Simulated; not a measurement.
Entries from a set of simulations; values are calculated unless marked as measured.

```xyz
22
Lattice="4.515 2.607 3.463 -4.515 2.607 3.463 0.000 -5.213 3.463" Properties=species:S:1:pos:R:3 pbc="T T T" subject="The energy per atom of Ca3Co2O6 (R-3c)" method="plane-wave PAW DFT, r2SCAN; relaxation of a reference phase for chemical potentials; PAW set soft_1" program="unnamed code" settings="cutoff 500 eV, 6×6×6 k-mesh, smearing width 0.05 eV, PAW set soft 1, starting moments on Co, summing to 10 μB" cost="1 run, 8.4 min in all on 4 threads of Arm Neoverse V2, shared host (the runs of this entry)" notes="In doubt: on Fe and Co compounds r2SCAN can change the orbital order between nearby geometries, unless the shell is half filled, which bears on forces and vibrations. The run is spin-polarised, with a total moment of 7.99 μB a cell (absolute 8.32)." formation_energy_from_ca_fcc_co_hcp_and_o_o2_molecule="-2.358 eV/atom" volume_per_atom_start_and_end="11.17 and 11.12 Å³" cell_vectors_at_the_end_lengths="6.259, 6.259, 6.259 Å" total_moment_per_atom="0.36 μB"
Ca    1.663   -2.332    6.061
Ca   -2.852   -0.274    6.061
Ca    1.188    2.607    6.061
Ca   -1.663    2.332    4.329
Ca   -1.188   -2.607    4.329
Ca    2.852    0.274    4.329
Co    4.515    2.607    3.463
Co    0.000    0.000    5.195
Co    0.000    0.000    2.597
Co    0.000    0.000    7.792
O     1.478    0.164    6.382
O    -0.881    1.198    6.382
O    -0.597   -1.362    6.382
O    -3.037   -2.771    5.739
O     3.918   -1.245    5.739
O    -0.881    4.016    5.739
O    -1.478   -0.164    4.008
O     0.881   -1.198    4.008
O     0.597    1.362    4.008
O     3.037    2.771    4.650
O     0.881   -4.016    4.650
O    -3.918    1.245    4.650
```

[Logs are printed without paths, hosts, clocks, repeated set-up lines and the standing remarks that a program may print on its own settings, such as how far it seeks lower states.]

[Hosts, paths, dates, database ids (printed as entryN), source tags and the programs' standing remarks are cut or masked in the printed files.]
